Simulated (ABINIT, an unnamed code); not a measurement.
Planning a run of ABINIT 10.8.3.22 (patched build) on LiH (Fm-3m). The input:

```
acell 3*1.0 Angstrom
rprim 
  0.000000000000 2.036750000000 2.036750000000
  2.036750000000 -0.000000000000 2.036750000000
  2.036750000000 2.036750000000 -0.000000000000
ntypat 2
znucl 3 1
natom 2
typat 1 2
xred 
  0.000000000000 0.000000000000 0.000000000000
  0.500000000000 0.500000000000 0.500000000000
pp_dirpath "pseudos"
pseudos "Li.upf, H.upf"
ecut 33
ngkpt 6 6 6
nshiftk 1
shiftk 0 0 0
kptopt 1
chksymbreak 0
istwfk *1
occopt 1
irdwfk 1
optdriver 99
bs_calctype 1
mbpt_sciss 1.813 eV
bs_loband 1
nband 4
bs_exchange_term 1
bs_coulomb_term 11
bs_coupling 1
bs_algorithm 1
bs_freq_mesh 0 9 0.05 eV
zcut 0.15 eV
ecuteps 4
ecutwfn 16.5
inclvkb 2
irdscr 1
indata_prefix "in"
outdata_prefix "out"
tmpdata_prefix "tmp"
```

The database entry behind the starting cell differs from later determinations by our own check (the deuteride, about 0.2 % short), so it need not match the best structure at ambient conditions.

```sh
abinit run.abi > log
```

How long will it take on 1 MPI rank of Arm Neoverse V2, shared host, and how much memory?

It took 44 s; on shared hardware allow 22 s to 88 s. Peak host memory was 0.15 GiB.

The kernel grows as the square of the matrix size, and full diagonalisation as its cube.

[Paths, hosts, dates, memory and timing lines, banners, echoed tables and standing remarks are left out of the program output.]

[Logs are printed without paths, hosts, clocks, repeated set-up lines and the standing remarks that a program may print on its own settings, such as how far it seeks lower states.]

[Runs of the session that timed out or met a known fault of the program may be left out.]

[Hosts, paths, dates, database ids (printed as entryN), source tags and the programs' standing remarks are cut or masked in the printed files.]

[G0W0 gaps are taken among the corrected bands and points alone; a level outside them can change the order at an edge.]

[Where the unnamed code stands beside ABINIT at settings called matched, ABINIT's density can come from a denser mesh and the files from another edition; pairs whose starting gaps differed by over 0.03 eV were left out, so agreement reads better than it is.]
